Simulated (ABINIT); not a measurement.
## A GW chain in ABINIT: MgF2 (Sellaite)

Aim: the G0W0 gap of MgF2 (Sellaite) on PBE, step by step.

Method: PBE and many-body steps on it, plane waves, in ABINIT 10.8.3.

## (1) Starting point

Symmetry: P4_2/mnm, No. 136, tetragonal system. The conventional cell has a = 4.625 Å, b = 4.625 Å, c = 3.052 Å, α = 90.00°, β = 90.00°, γ = 90.00°. Nearest to Mg lie 6 F at 1.98 to 2.00 Å. Nearest to F lie 3 Mg at 1.98 to 2.00 Å. Farther neighbours and most contacts between anions are not listed.

The cell and positions come from the Crystallography Open Database and are kept as given unless a step says otherwise.

## (2) Ground state

This step: ABINIT 10.8.3; DFT, PBE, plane waves, norm-conserving pseudopotentials.

The ground-state density comes first.

Contents of run.abi:

```
acell 3*1.0 Angstrom
rprim 
  4.625000000000 0.000000000000 0.000000000000
  0.000000000000 4.625000000000 0.000000000000
  0.000000000000 0.000000000000 3.052000000000
ntypat 2
znucl 12 9
natom 6
typat 1 1 2 2 2 2
xred 
  0.000000000000 0.000000000000 0.000000000000
  0.500000000000 0.500000000000 0.500000000000
  0.303000000000 0.303000000000 0.000000000000
  0.197000000000 0.803000000000 0.500000000000
  0.697000000000 0.697000000000 0.000000000000
  0.803000000000 0.197000000000 0.500000000000
pp_dirpath "pseudos"
pseudos "Mg.upf, F.upf"
ecut 38
ngkpt 4 4 6
nshiftk 1
shiftk 0 0 0
kptopt 1
chksymbreak 0
nband 31
occopt 1
tolvrs 1e-10
nstep 60
prtwf 0
optforces 0
optstress 0
indata_prefix "in"
outdata_prefix "out"
tmpdata_prefix "tmp"
```

Command:

```
$ OMP_NUM_THREADS=1 mpirun -n 4 abinit run.abi > log
```

Numbers of over 12 decimals in the logs are rounded to 6 here.

Output:

```text
.Version 10.8.3 of ABINIT. v10.8.2 released Aug 2026.

 Symmetries : space group P4_2/m n m (#136); Bravais tP (primitive tetrag.)
================================================================================
 Values of the parameters that define the memory need of the present run
     intxc =       0    ionmov =       0      iscf =       7    lmnmax =       5
     lnmax =       5     mgfft =      50  mpssoang =       3    mqgrid =    3001
     natom =       6  nloc_mem =       1    nspden =       1   nspinor =       1
    nsppol =       1      nsym =      16    n1xccc =    2501    ntypat =       2
    occopt =       1   xclevel =       2
-    mband =          31        mffmem =           1         mkmem =           6
       mpw =        4972          nfft =       90000          nkpt =          24
================================================================================
  Rough estimation (10% accuracy) of disk space for files :
================================================================================

--------------------------------------------------------------------------------
------------- Echo of variables that govern the present computation ------------
--------------------------------------------------------------------------------
 -outvars: echo values of preprocessed input variables --------
            acell      1.8897261259E+00  1.8897261259E+00  1.8897261259E+00 Bohr

      chksymbreak           0
             ecut      3.80000000E+01 Hartree
-          fftalg         312

              ixc     -101130
              kpt      0.00000000E+00  0.00000000E+00  0.00000000E+00
                       2.50000000E-01  0.00000000E+00  0.00000000E+00
                       5.00000000E-01  0.00000000E+00  0.00000000E+00
                       2.50000000E-01  2.50000000E-01  0.00000000E+00
                       5.00000000E-01  2.50000000E-01  0.00000000E+00
                       5.00000000E-01  5.00000000E-01  0.00000000E+00
                       0.00000000E+00  0.00000000E+00  1.66666667E-01
                       2.50000000E-01  0.00000000E+00  1.66666667E-01
                       5.00000000E-01  0.00000000E+00  1.66666667E-01
   [... 13 further rows ...]
                       5.00000000E-01  2.50000000E-01  5.00000000E-01
                       5.00000000E-01  5.00000000E-01  5.00000000E-01
         kptrlatt        4    0    0      0    4    0      0    0    6
          kptrlen      3.46046648E+01
P           mkmem           6
            natom           6
            nband          31
            ngfft          50      50      36
             nkpt          24
            nstep          60
             nsym          16
           ntypat           2
              occ      2.000000  2.000000  2.000000  2.000000  2.000000  2.000000
                       2.000000  2.000000  2.000000  2.000000  2.000000  2.000000
                       2.000000  2.000000  2.000000  2.000000  2.000000  2.000000
                       2.000000  2.000000  2.000000  2.000000  2.000000  2.000000
                       0.000000  0.000000  0.000000  0.000000  0.000000  0.000000
                       0.000000
        optforces           0
        optstress           0
            prtwf           0
            rprim      4.6250000000E+00  0.0000000000E+00  0.0000000000E+00
[...]
spgroup         136

           tolvrs      1.00000000E-10

             xred      0.0000000000E+00  0.0000000000E+00  0.0000000000E+00
[...]
znucl       12.00000    9.00000

================================================================================

 chkinp: Checking input parameters for consistency.

================================================================================
== DATASET  1 ==================================================================
-   mpi_nproc: 4, omp_nthreads: 1 (-1 if OMP is not activated)

--- !DatasetInfo
iteration_state: {dtset: 1, }
dimensions: {natom: 6, nkpt: 24, mband: 31, nsppol: 1, nspinor: 1, nspden: 1, mpw: 4972, }
cutoff_energies: {ecut:  38.0, pawecutdg:  -1.0, }
electrons: {nelect:   4.80000000E+01, charge:   0.00000000E+00, occopt:   1.00000000E+00, tsmear:   1.00000000E-02, }

 Real(R)+Recip(G) space primitive vectors, cartesian coordinates (Bohr,Bohr^-1):
 R(1)=  8.7399833  0.0000000  0.0000000  G(1)=  0.1144167  0.0000000  0.0000000
 R(2)=  0.0000000  8.7399833  0.0000000  G(2)=  0.0000000  0.1144167  0.0000000
 R(3)=  0.0000000  0.0000000  5.7674441  G(3)=  0.0000000  0.0000000  0.1733870
 Unit cell volume ucvol=  4.4055954E+02 bohr^3
 Angles (23,13,12)=  9.00000000E+01  9.00000000E+01  9.00000000E+01 degrees

 getcut: wavevector=  0.0000  0.0000  0.0000  ngfft=  50  50  36
         ecut(hartree)=     38.000   => boxcut(ratio)=   2.06159

--- Pseudopotential description ------------------------------------------------
- Mg Generated using ONCVPSP code by D. R. Hamann
- 12.00000  10.00000  171031                  znucl, zion, pspdat
12 -101130 1 -1 1510                          pspcod,pspxc,lmax,lloc,mmax
     nproj     2     2     0
  pspatm : epsatm=    9.22893308
         --- l  ekb(1:nproj) -->
[...]
pspatm: atomic psp has been read  and splines computed

- F Generated using ONCVPSP code by D. R. Hamann
-  9.00000   7.00000  171031                  znucl, zion, pspdat
12 -101130 2 -1 832                           pspcod,pspxc,lmax,lloc,mmax
     nproj     2     2     1
  pspatm : epsatm=    4.87625608
         --- l  ekb(1:nproj) -->
[...]
2   -2.441503
 pspatm: atomic psp has been read  and splines computed

   1.82221874E+03                                ecore*ucvol(ha*bohr**3)
--------------------------------------------------------------------------------

_setup2: Arith. and geom. avg. npw (full set) are    4929.677    4929.657

================================================================================

--- !BeginCycle
iteration_state: {dtset: 1, }
solver: {iscf: 7, nstep: 60, nline: 4, wfoptalg: 0, }
tolerances: {tolvrs: 1.00E-10, }

     iter   Etot(hartree)      deltaE(h)  residm     vres2
 ETOT  1  -217.60160532008    -2.176E+02 1.137E-01 4.162E+02
 ETOT  2  -217.70383413591    -1.022E-01 1.231E-02 3.175E+02
 ETOT  3  -217.84570715021    -1.419E-01 9.310E-03 5.430E+00
 ETOT  4  -217.84778718078    -2.080E-03 8.908E-04 5.796E-02
 ETOT  5  -217.84779632424    -9.143E-06 4.975E-04 6.472E-03
 ETOT  6  -217.84779712932    -8.051E-07 8.009E-04 2.284E-04
 ETOT  7  -217.84779715915    -2.983E-08 2.271E-04 1.622E-05
 ETOT  8  -217.84779716270    -3.550E-09 3.112E-04 4.313E-07
 ETOT  9  -217.84779716271    -8.185E-12 7.034E-05 2.722E-09
 ETOT 10  -217.84779716271    -4.604E-12 8.884E-05 1.912E-10
 ETOT 11  -217.84779716272    -1.131E-11 1.872E-05 3.868E-12

 At SCF step   11       vres2   =  3.87E-12 < tolvrs=  1.00E-10 =>converged.

--- !ResultsGS
iteration_state: {dtset: 1, }
comment   : Summary of ground state results
lattice_vectors:
- [  8.7399833,   0.0000000,   0.0000000, ]
- [  0.0000000,   8.7399833,   0.0000000, ]
- [  0.0000000,   0.0000000,   5.7674441, ]
lattice_lengths: [   8.73998,    8.73998,    5.76744, ]
lattice_angles: [ 90.000,  90.000,  90.000, ] # degrees, (23, 13, 12)
lattice_volume:   4.4055954E+02
convergence: {deltae: -1.131E-11, res2:  3.868E-12, residm:  1.872E-05, diffor:  0.000E+00, }
etotal    :  -2.17847797E+02
entropy   :   0.00000000E+00
fermie    :   2.49386953E-03
cartesian_stress_tensor: null
pressure_GPa: null
xred      :
- [  0.0000E+00,   0.0000E+00,   0.0000E+00, Mg]
- [  5.0000E-01,   5.0000E-01,   5.0000E-01, Mg]
- [  3.0300E-01,   3.0300E-01,   0.0000E+00,  F]
- [  1.9700E-01,   8.0300E-01,   5.0000E-01,  F]
- [  6.9700E-01,   6.9700E-01,   0.0000E+00,  F]
- [  8.0300E-01,   1.9700E-01,   5.0000E-01,  F]
cartesian_forces: null
force_length_stats: {min: null, max: null, mean: null, }

 Integrated electronic density in atomic spheres:
 ------------------------------------------------
 Atom  Sphere_radius  Integrated_density
[...]
================================================================================

 ----iterations are completed or convergence reached----

 Mean square residual over all n,k,spin=   52.885E-09; max=  18.720E-06
 reduced coordinates (array xred) for    6 atoms
[...]
0.500000000000      0.500000000000      0.500000000000
       0.303000000000      0.303000000000      0.000000000000
       0.197000000000      0.803000000000      0.500000000000
       0.697000000000      0.697000000000      0.000000000000
       0.803000000000      0.197000000000      0.500000000000
 rms dE/dt=  0.0000E+00; max dE/dt=  0.0000E+00; dE/dt below (all hartree)
    1       0.000000000000      0.000000000000      0.000000000000
    2       0.000000000000      0.000000000000      0.000000000000
    3       0.000000000000      0.000000000000      0.000000000000
    4       0.000000000000      0.000000000000      0.000000000000
    5       0.000000000000      0.000000000000      0.000000000000
    6       0.000000000000      0.000000000000      0.000000000000

 cartesian coordinates (angstrom) at end:
    1      0.000000     0.000000     0.000000
    2      2.312500     2.312500     1.526000
    3      1.401375     1.401375     0.000000
    4      0.911125     3.713875     1.526000
    5      3.223625     3.223625     0.000000
    6      3.713875     0.911125     1.526000
 length scales=  1.889726125908  1.889726125908  1.889726125908 bohr
              =  1.000000000000  1.000000000000  1.000000000000 angstroms
 prteigrs : about to open file out_EIG
 Fermi (or HOMO) energy (hartree) =   0.00249   Average Vxc (hartree)=  -0.36469
 Eigenvalues (hartree) for nkpt=  24  k points:
 kpt#   1, nband= 31, wtk=  0.01042, kpt=  0.0000  0.0000  0.0000 (reduced coord)
  -2.60284   -2.60280   -1.38260   -1.38260   -1.38153   -1.38153   -1.38141   -1.38130
  -0.75687   -0.72649   -0.72649   -0.72411   -0.14666   -0.08852   -0.07403   -0.07403
  -0.06725   -0.06618   -0.04252   -0.04252   -0.02461   -0.00954   -0.00954    0.00249
   0.26531    0.45470    0.45470    0.51035    0.53508    0.58463    0.59402
 prteigrs : prtvol=0 or 1, do not print more k-points.

--- !EnergyTerms
iteration_state     : {dtset: 1, }
comment             : Components of total free energy in Hartree
kinetic             :  1.33332188904278E+02
hartree             :  7.02615906876554E+01
xc                  : -3.83111410593228E+01
Ewald energy        : -1.24931702858674E+02
psp_core            :  4.13614641667689E+00
local_psp           : -2.15603532179920E+02
non_local_psp       : -4.67313470734192E+01
total_energy        : -2.17847797162725E+02
total_energy_eV     : -5.92794055143103E+03
band_energy         : -3.42784362080354E+01

== END DATASET(S) ==============================================================
================================================================================

 -outvars: echo values of variables after computation  --------
           etotal     -2.1784779716E+02
            nband          31
             nkpt          24
          spgroup         136
 [... the other variables as echoed above ...]

 Calculation completed.
```

The job ended after 41 s (4 MPI ranks of Arm Neoverse V1, shared host; peak memory 0.35 GiB).

Numbers from this step:

- total energy: -5927.9406 eV
- gap: 7.152 eV
- k of the valence top: 0, 0, 0
- k of the conduction bottom: 0, 0, 0
- least direct gap: 7.152 eV

The gap is direct, at Γ.

(Continued in part 2 of 3.)

[Paths, hosts, dates, memory and timing lines, banners, echoed tables and standing remarks are left out of the program output.]

[Logs are printed without paths, hosts, clocks, repeated set-up lines and the standing remarks that a program may print on its own settings, such as how far it seeks lower states.]

[Runs of the session that timed out or met a known fault of the program may be left out.]

[Hosts, paths, dates, database ids (printed as entryN), source tags and the programs' standing remarks are cut or masked in the printed files.]

[G0W0 gaps are taken among the corrected bands and points alone; a level outside them can change the order at an edge.]

[Where the unnamed code stands beside ABINIT at settings called matched, ABINIT's density can come from a denser mesh and the files from another edition; pairs whose starting gaps differed by over 0.03 eV were left out, so agreement reads better than it is.]
